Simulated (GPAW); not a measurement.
# Bands by layer and vacuum level of monolayer T-PtSe2, part 4 of 5

Aim: the bands that angle-resolved photoemission would see on monolayer T-PtSe2, and the vacuum level. Spin–orbit coupling is left out of the bands unless a step names it.

What experiments report for this system:
- Core-level shift, Se 3d shift between 1H and 1T PtSe2 (magnitude; sign not stated in text): 0.4 eV (in-situ synchrotron XPS; 1T monolayer on Pt(111) annealed at 400 C to the 1H/1T pattern; Mixed 1H/1T film with Se loss on Pt(111); new peaks assigned to 1H by analogy with MoTe2; sign of shift not stated.). “Intrinsically patterned two-dimensional materials for selective adsorption of molecules and nanoclusters”, 2020, arxiv:2004.02433.
- Band energy, valence band maximum of the first layer, energy below the Fermi level: 1.47 eV (scanning tunnelling spectroscopy; MBE-grown first layer on HOPG; 77 K; Relative to the Fermi level, which depends on substrate and doping; not an intrinsic band energy). “Precise Layer-Dependent Electronic Structure of MBE-Grown PtSe2”, 2021, arxiv:2105.03334.
- Band energy, conduction band minimum above the Fermi level, 1 ML: 0.24 eV (scanning tunnelling spectroscopy; MBE-grown monolayer islands on bilayer graphene; relative to Fermi level, set by substrate work function and charge transfer from graphene; average over islands). “Atomic-layer controlled THz Spintronic emission from Epitaxially grown Two dimensional PtSe2/ferromagnet heterostructures”, 2023, arxiv:2305.06895.

GPAW 26.7.0; DFT, PBE, PAW datasets of GPAW, plane waves, scalar-relativistic (the session's first sound run).

So far, gap on the k-mesh (eV): step 3 (relaxing the atoms) 1.61; step 4 (bands by layer) 1.35.

## 5. With LDA

This step: DFT, LDA, PAW datasets of GPAW, plane waves, scalar-relativistic (GPAW 26.7.0).

The run is repeated with LDA on the same cell, to see how much the levels hang on the functional.

run.py reads:

```python
import json
import numpy as np
from ase import Atoms
from ase.parallel import paropen
from gpaw import GPAW, PW, FermiDirac, Mixer, MixerDif, setup_paths

atoms = Atoms(['Se', 'Pt', 'Se'],
              cell=[[3.724, 0.0, 0.0], [-1.862, 3.225079, 0.0], [0.0, 0.0, 17.531]],
              scaled_positions=[[0.333333, 0.666666, 0.575457], [0.0, -0.0, 0.5], [0.666667, 0.333334, 0.424543]],
              pbc=(True, True, True))
params = dict(mode=PW(420),
              xc='LDA',
              kpts={'size': (12, 12, 1), 'gamma': True},
              occupations=FermiDirac(0.02),
              nbands=-8,
              maxiter=200,
              txt='gs.txt',
              mixer=Mixer(0.05, 8, 80))
atoms.calc = calc = GPAW(**params)
atoms.get_potential_energy()
ef = calc.get_fermi_level()
nk, ns = len(calc.get_ibz_k_points()), calc.get_number_of_spins()
out = dict(free=atoms.get_potential_energy(force_consistent=True), ef=ef, nel=calc.get_number_of_electrons(), cell=atoms.cell[:], frac=atoms.get_scaled_positions(wrap=False),
           eig=[[calc.get_eigenvalues(k, s) for k in range(nk)] for s in range(ns)], forces=atoms.get_forces(apply_constraint=False))
out['v'] = calc.get_electrostatic_potential().mean(axis=(0, 1))
kpts = [[0.333333, 0.333333, 0.0], [0.316667, 0.316667, 0.0], [0.3, 0.3, 0.0], [0.283333, 0.283333, 0.0], ..., [0.35, 0.3, 0.0]]  # list cut here
bands = calc.fixed_density(kpts=kpts, symmetry='off', txt='bands.txt', convergence={'bands': -2})
out['band_e'] = [[bands.get_eigenvalues(k, s) for k in range(len(kpts))] for s in range(ns)]
bands.write('bands.gpw', mode='all')
with paropen('out.json', 'w') as f:
    json.dump(out, f, default=lambda a: a.tolist())
```

On the command line:

```sh
> OMP_NUM_THREADS=1 mpirun -n 4 gpaw python run.py > run.log
```

Numbers of over 12 decimals in the logs are rounded to 6 here.

The program printed:

```text
__  _  _
 | _ |_)|_||  |
 |__||  | ||/\| - 26.7.0

units:  Angstrom and eV
cores:  4
OpenMP: True

Versions:

Paths:

Git-hashes:

OMP_NUM_THREADS: 1

Environment variables:
  GPAW_CPUPY:          False
  GPAW_DEBUG:          False
  GPAW_MPI_BACKEND:    cgpaw
  GPAW_MPI_OPTIONS:    None
  GPAW_NO_C_EXTENSION: False
  GPAW_NO_GPU_MPI:     False
  GPAW_TRACE:          False
  GPAW_USE_GPUS:       False

Input parameters:
  mode=PW(ecut=420.0),
  kpts=MonkhorstPack(size=(12, 12, 1), gamma=True),
  maxiter=200,
  mixer=Pulay(name='pulay', nmaxold=8, beta=0.05, weight=80, sigma=0.015, g_ss=None),
  nbands=-8,
  occupations=Occupations(name='fermi-dirac', width=0.02, fixmagmom=False),
  xc=XC(name='LDA')

Diagonalizing LCAO Hamiltonian
Converting LCAO to pw mode

        Se

       Pt
            Se

Atoms  # Å, Bohr magnetons
|   | symbol |         x |        y |         z |    initial magnetic moments |
|---|--------|-----------|----------|-----------|-----------------------------|
| 0 |     Se | -0.000000 | 2.150051 | 10.088337 | ( 0.0000,  0.0000,  0.0000) |
| 1 |     Pt |  0.000000 | 0.000000 |  8.765500 | ( 0.0000,  0.0000,  0.0000) |
| 2 |     Se |  1.862000 | 1.075028 |  7.442663 | ( 0.0000,  0.0000,  0.0000) |

Unit cell  # Å
| periodic |         x |        y |         z |   lengths |     angles |
|----------|-----------|----------|-----------|-----------|------------|
|      yes |  3.724000 | 0.000000 |  0.000000 |  3.724000 |  90.000000 |
|      yes | -1.862000 | 3.225079 |  0.000000 |  3.724000 |  90.000000 |
|      yes |  0.000000 | 0.000000 | 17.531000 | 17.531000 | 119.999997 |

Number of symmetries: 4
Symmetry operations  # r_c * U_cc + t_c -> r_c
|   | kind |            matrix            |
|---|------|------------------------------|
| 0 |  E   |  1, 0, 0,  0, 1, 0,  0, 0, 1 |
| 1 |  C2  |  1, 0, 0, -1,-1, 0,  0, 0,-1 |
| 2 |  σ   | -1, 0, 0,  1, 1, 0,  0, 0, 1 |
| 3 |  i   | -1, 0, 0,  0,-1, 0,  0, 0,-1 |

BZ-sampling:
  Number of BZ points: 144
  Number of IBZ points: 43

  Monkhorst-Pack size: [12, 12, 1]
  Monkhorst-Pack shift: [0.041667, 0.041667, 0.0]

K-points  # in reciprocal-cell coordinates
|     |                                coordinates |     weight |
|-----|--------------------------------------------|------------|
|   0 | ( -0.00000000,  -0.00000000,   0.00000000) | 0.00694444 |
|   1 | ( -0.00000000,   0.08333333,   0.00000000) | 0.01388889 |
|   2 | ( -0.00000000,   0.16666667,   0.00000000) | 0.01388889 |
|   3 | ( -0.00000000,   0.25000000,   0.00000000) | 0.01388889 |
|   4 | ( -0.00000000,   0.33333333,   0.00000000) | 0.01388889 |
|   5 | ( -0.00000000,   0.41666667,   0.00000000) | 0.01388889 |
|   6 | ( -0.00000000,   0.50000000,   0.00000000) | 0.00694444 |
|   7 | (  0.08333333,  -0.00000000,   0.00000000) | 0.02777778 |
|   8 | (  0.08333333,   0.08333333,   0.00000000) | 0.02777778 |
|   9 | (  0.08333333,   0.16666667,   0.00000000) | 0.02777778 |
| ... |                                            |            |
|  42 | (  0.50000000,   0.50000000,   0.00000000) | 0.01388889 |

Plane wave coefficients: 4130
Cutoff: 420.0 eV

Spin-components: 1 (collinear spins)
Bands:           22
Projectors:      16
Spin-degeneracy: 2
Datatype:        complex128

  Storage: CPU
  Wave functions: 62_466_272 bytes (15_616_568 per core)
  Projectors: 65_305_648 bytes (16_326_412 per core)

Parallelization:
  kpt:    4
  domain: 1
  band:   1

Density:
  Valence electrons: 28.0
  Components: 1
  Grid points: [18 18 84]
  Charge: 0.0  # |e|

Potential:
  Grid points: [18 18 84]

species:
  Se:
    name:    Selenium
    Z:       34.0
    valence: 6
    core:    28
    charge:  0.0  # [|e|]
    file:    Se.LDA.gz
    compensation charges:
      type: gauss
      rc: 0.27  # [Å]
      lmax: 2
    cutoffs:
      filter: 1.77  # [Å]
      core: 2.67  # [Å]
    projectors
    | kind |    occ | energy [eV] | rcut [Å] |
    |------|--------|-------------|----------|
    |   4s |  2.000 |     -17.472 |    0.847 |
    |   4p |  4.000 |      -6.656 |    1.005 |
    |    s |        |       9.739 |    0.847 |
    |    p |        |      20.555 |    1.005 |
    |    d |        |       0.000 |    0.847 |

    Using partial waves for Se as LCAO basis

  Pt:
    name:    Platinum
    Z:       78.0
    valence: 16
    core:    62
    charge:  0.0  # [|e|]
    file:    Pt.LDA.gz
    compensation charges:
      type: gauss
      rc: 0.41  # [Å]
      lmax: 2
    cutoffs:
      filter: 2.26  # [Å]
      core: 2.26  # [Å]
    projectors
    | kind |    occ | energy [eV] | rcut [Å] |
    |------|--------|-------------|----------|
    |   6s |  1.000 |      -5.930 |    1.307 |
    |   5p |  6.000 |     -56.318 |    1.371 |
    |   6p |  0.000 |      -0.962 |    1.371 |
    |   5d |  9.000 |      -6.387 |    1.307 |
    |    s |        |      21.281 |    1.307 |
    |    d |        |      20.825 |    1.307 |

    Using partial waves for Pt as LCAO basis

Reference energy: -632131.096150  # eV

eigensolver:
  PPCG
  Converge bands: occupied
  niter=2

density mixing:
  Pulay-Mixer
  Linear mixing parameters: 0.05
  Old densities: 8
  Fourier metric: weight=80, sigma=0.015

occupation numbers:
  Fermi-Dirac:
    width: 0.0200  # eV

poisson solver:
  ecut: 3360.0  # eV

xc functional:
  name: None

Initialization done in: 1.091 s

convergence criteria:
- Maximum [total energy] change in last 3 cyles: 0.0005 eV / valence electron
- Maximum integral of absolute [dens]ity change: 0.0001 electrons / valence electron
- Maximum integral of absolute [eigenst]ate change: 4e-08 eV^2 / valence electron
maximum number of iterations: 200

SCF iterations
|iter     |     time |      energy | eigst |  dens |
|---------|----------|-------------|-------|-------|
|iter:   1|       0s |  -18.138083 | +0.13 |       |
|iter:   2|       1s |  -17.787253 | -1.55 | -1.11 |
|iter:   3|       3s |  -17.254004 | -1.27 | -1.18 |
|iter:   4|       5s |  -17.143440 | -2.44 | -1.42 |
|iter:   5|       6s |  -17.114885 | -3.16 | -1.67 |
|iter:   6|       8s |  -17.096757 | -3.13 | -1.94 |
|iter:   7|      10s |  -17.096316 | -4.13 | -2.60 |
|iter:   8|      11s |  -17.095919c| -4.37 | -2.73 |
|iter:   9|      13s |  -17.095909c| -5.11 | -3.32 |
|iter:  10|      15s |  -17.095910c| -5.60 | -3.45 |
|iter:  11|      16s |  -17.095911c| -5.99 | -3.81 |
|iter:  12|      18s |  -17.095911c| -6.80 | -4.44c|
|iter:  13|      20s |  -17.095911c| -6.94 | -4.47c|
|iter:  14|      21s |  -17.095911c| -7.51c| -5.13c|

Converged in 14 steps
SCF loop duration: 22.912 s (1.637 s/step)
Energy contributions relative to reference atoms: (reference = -632131.096150)

Energy contributions:
  Kinetic:          -2.916147
  Coulomb:          -0.335455
  Zero:             -0.628894
  External:          0.000000
  Xc:              -13.215415
  Entropy:          -0.000000
  Spinorbit:         0.000000
  ----------------------------
  Free energy:     -17.095911
  Extrapolated:    -17.095911

dipole moment: (-6.436491, -11.148331, 0.000135)  # |e|*Ang

Fermi level: -1.531
Eigenvalues  # (at kpt = [-0.000, -0.000, 0.000])
| band index |      eig [eV] | occ [0-2] |
|------------|---------------|-----------|
|          0 |       -54.951 |     2.000 |
|        ... |               |           |
|          6 |        -7.235 |     2.000 |
|          7 |        -7.235 |     2.000 |
|          8 |        -5.017 |     2.000 |
|          9 |        -5.016 |     2.000 |
|         10 |        -3.455 |     2.000 |
|         11 |        -2.863 |     2.000 |
|         12 |        -2.198 |     2.000 |
|         13 |        -2.198 |     2.000 |
|         14 |         0.703 |     0.000 |
|         15 |         0.703 |     0.000 |
|         16 |         2.257 |     0.000 |
|         17 |         3.137 |     0.000 |
|         18 |         3.486 |     0.000 |
|         19 |         3.680 |     0.000 |
|         20 |         4.969 |     0.000 |
|         21 |         5.594 |     0.000 |

Gap: 1.287 eV
Transition (v -> c):
  (s=0, k=7, n=13, [0.08, -0.00, 0.00]) -> (s=0, k=21, n=14, [0.25, -0.00, 0.00])
Direct/indirect transitions are different
Direct gap: 1.563 eV
Transition at: (s=0, k=21, n=13, [0.25, -0.00, 0.00])

Forces  # eV/Ang
|       x |        y |        z |
|---------|----------|----------|
| 0.00000 | -0.00012 | -0.72908 |  # Se   0
| 0.00000 |  0.00000 |  0.00000 |  # Pt   1
| 0.00000 |  0.00012 |  0.72908 |  # Se   2

Force computation time: 0.113  # s
```

It took 59 s on 4 MPI ranks of Arm Neoverse V1, shared host; 3.9 min of CPU time.

Numbers from this step:

- free energy: -17.10 eV
- Fermi energy: -1.531 eV
- gap on the k-mesh: 1.287 eV
- ionisation potential, upper face: 5.916 eV
- upper vacuum level less the lowest empty level (Kohn–Sham affinity): 4.650 eV
- ionisation potential, lower face: 5.916 eV
- gap on the path: 1.266 eV

A(k,E), total over k along the path and E. Zero: valence-band maximum.

Ten even steps from '_' (0.05 eV⁻¹) to '@' (3.20 eV⁻¹), each cell a mean:
```
________________..----::--::----....::--::........--::______
____________________..------::__________::::----::..________
________________________..__________________________________
______________________..::....______________________________
__________________::==******==--::::::::::----==--..________
..::------::..::--====......----::::::::--======++**++--::..
**++==----++**++==::__________::--..::--::..______..--==++**
......::..........______________::--::..________________....
____________........................________________________
______..::--==**%%%%##########%%%%##==..____________________
--------::--****======++++++======**%%##==::______..::------
++++==--==**--......::--====::......::++++**==--++****++++++
..::--++++::....::----::....----::....::==++##@@**--::::::..
******++==------::..............::--====++##@@@@@@%%####****
----::..........--++**********++==----====--::::--==--::----
####**++++++******--::........--==--::::----------==########
::::--++++++==::....__________....--========++****++++==::::
++**********####**==----::::--==++########**======----==++++
##++====++**++**##%%@@@@@@@@@@%%##**++==--..........::--++##
..::::::..______..................____..----::....::----::..
__________________________________________..::::::::..______
____________________________________________________________
```
Columns: k along the path (Å⁻¹) from 0 to 2.66; rows upwards: E (eV) from -7.04 to 5.26.

Peaks of A(k,E) at the labelled points: for each region the eleven nearest the zero at most, each over 6 % of that point's highest, and the highest may be left out; weight and spread sum the levels within three half widths or 0.3 eV, so near peaks share levels. Peaks of the spectral function, the first 40 of 58 rows:

| point | weight on | E (eV) | A (1/eV) | weight near the peak | rms spread of levels (eV) |
| --- | --- | --- | --- | --- | --- |
| K | total | -4.86 | 3.636 | 3 | 0.177 |
| K | total | -3.44 | 3.405 | 2 | 0 |
| K | total | -2.4 | 2.687 | 2 | 0.107 |
| K | total | -0.96 | 3.294 | 2 | 0 |
| K | total | 1.7 | 3.221 | 2 | 0 |
| K | top | -4.86 | 0.139 | 0.109 | 0.178 |
| K | top | -3.44 | 0.415 | 0.254 | 0 |
| K | top | -2.28 | 0.163 | 0.092 | 0.058 |
| K | top | -0.96 | 0.375 | 0.23 | 0 |
| K | top | 1.7 | 0.478 | 0.298 | 0 |
| K | middle | -4.86 | 1.184 | 0.947 | 0.174 |
| K | middle | -3.44 | 1.661 | 0.993 | 0 |
| K | middle | -2.48 | 1.121 | 0.682 | 0.068 |
| K | middle | -0.96 | 1.427 | 0.874 | 0 |
| K | middle | 1.7 | 0.769 | 0.474 | 0 |
| Γ | total | -5.06 | 4.794 | 3 | 0.011 |
| Γ | total | -2.82 | 3.281 | 2 | 0 |
| Γ | total | -1.26 | 1.913 | 2 | 0.296 |
| Γ | total | -0.66 | 2.07 | 1 | 0 |
| Γ | total | -0.02 | 3.396 | 2 | 0 |
| Γ | total | 2.9 | 3.262 | 2 | 0 |
| Γ | total | 4.46 | 1.805 | 1 | 0 |
| Γ | top | -5.06 | 0.276 | 0.172 | 0.009 |
| Γ | top | -1.26 | 0.261 | 0.361 | 0.287 |
| Γ | top | -0.68 | 0.399 | 0.361 | 0.287 |
| Γ | top | -0.02 | 0.238 | 0.125 | 0 |
| Γ | top | 2.9 | 0.316 | 0.19 | 0 |
| Γ | top | 4.44 | 0.459 | 0.269 | 0 |
| Γ | middle | -5.06 | 2.436 | 1.526 | 0.011 |
| Γ | middle | -2.82 | 1.996 | 1.236 | 0 |
| Γ | middle | -1.26 | 0.35 | 0.422 | 0.288 |
| Γ | middle | -0.68 | 0.494 | 0.422 | 0.288 |
| Γ | middle | -0.02 | 0.426 | 0.232 | 0 |
| Γ | middle | 2.9 | 0.421 | 0.256 | 0 |
| Γ | middle | 4.46 | 0.27 | 0.15 | 0 |
| M | total | -6.06 | 1.67 | 1 | 0 |
| M | total | -4.62 | 1.88 | 1 | 0 |
| M | total | -3.86 | 2.997 | 2 | 0.076 |
| M | total | -2.28 | 3.944 | 4 | 0.221 |
| M | total | -1.88 | 3.723 | 5 | 0.324 |

From the valence-band maximum. Table of planar mean, electrostatic potential by z:

| z (Å) | planar mean, electrostatic potential (eV) |
| --- | --- |
| 0.0 | 5.92 |
| 0.5 | 5.92 |
| 1.0 | 5.92 |
| 1.5 | 5.92 |
| 2.0 | 5.92 |
| 2.5 | 5.92 |
| 3.0 | 5.92 |
| 3.5 | 5.92 |
| 4.0 | 5.91 |
| 4.5 | 5.91 |
| 5.0 | 5.88 |
| 5.5 | 5.77 |
| 6.0 | 5.28 |
| 6.5 | 3.21 |
| 7.0 | -4.70 |
| 7.5 | -14.7 |
| 8.0 | -6.82 |
| 8.5 | -11.3 |
| 9.0 | -11.7 |
| 9.5 | -6.59 |
| 10.0 | -14.5 |
| 10.5 | -5.56 |
| 11.0 | 2.95 |
| 11.5 | 5.23 |
| 12.0 | 5.76 |
| 12.5 | 5.88 |
| 13.0 | 5.91 |
| 13.5 | 5.91 |
| 14.0 | 5.92 |
| 14.5 | 5.92 |
| 15.0 | 5.92 |
| 15.5 | 5.92 |
| 16.0 | 5.92 |
| 16.5 | 5.92 |
| 17.0 | 5.92 |

Levels are drawn here with a half width of 0.2 eV, so heights of A(k,E) don't compare between steps with other widths.

The two runs compared:

| quantity | this run | base run | difference |
| --- | --- | --- | --- |
| ionisation potential, upper face (eV) | 5.9161 | 5.6771 | 0.239 |
| upper vacuum level less the lowest empty level (Kohn–Sham affinity) (eV) | 4.6501 | 4.3461 | 0.304 |
| gap on the path (eV) | 1.266 | 1.3310 | -0.0650 |
| gap on the k-mesh (eV) | 1.2874 | 1.3505 | -0.0631 |

One result that differs is the upper vacuum level less the lowest empty level (Kohn–Sham affinity), 4.65 eV against 4.35 eV.

[end of part 4 of 5]

[Logs are printed without paths, hosts, clocks, repeated set-up lines and the standing remarks that a program may print on its own settings, such as how far it seeks lower states.]

[Hosts, paths, dates, database ids (printed as entryN), source tags and the programs' standing remarks are cut or masked in the printed files.]

[Maps of the electrostatic potential energy from the unnamed code leave out the sawtooth potential of an applied field or a dipole correction, so their vacuum need not be flat; work functions include it.]
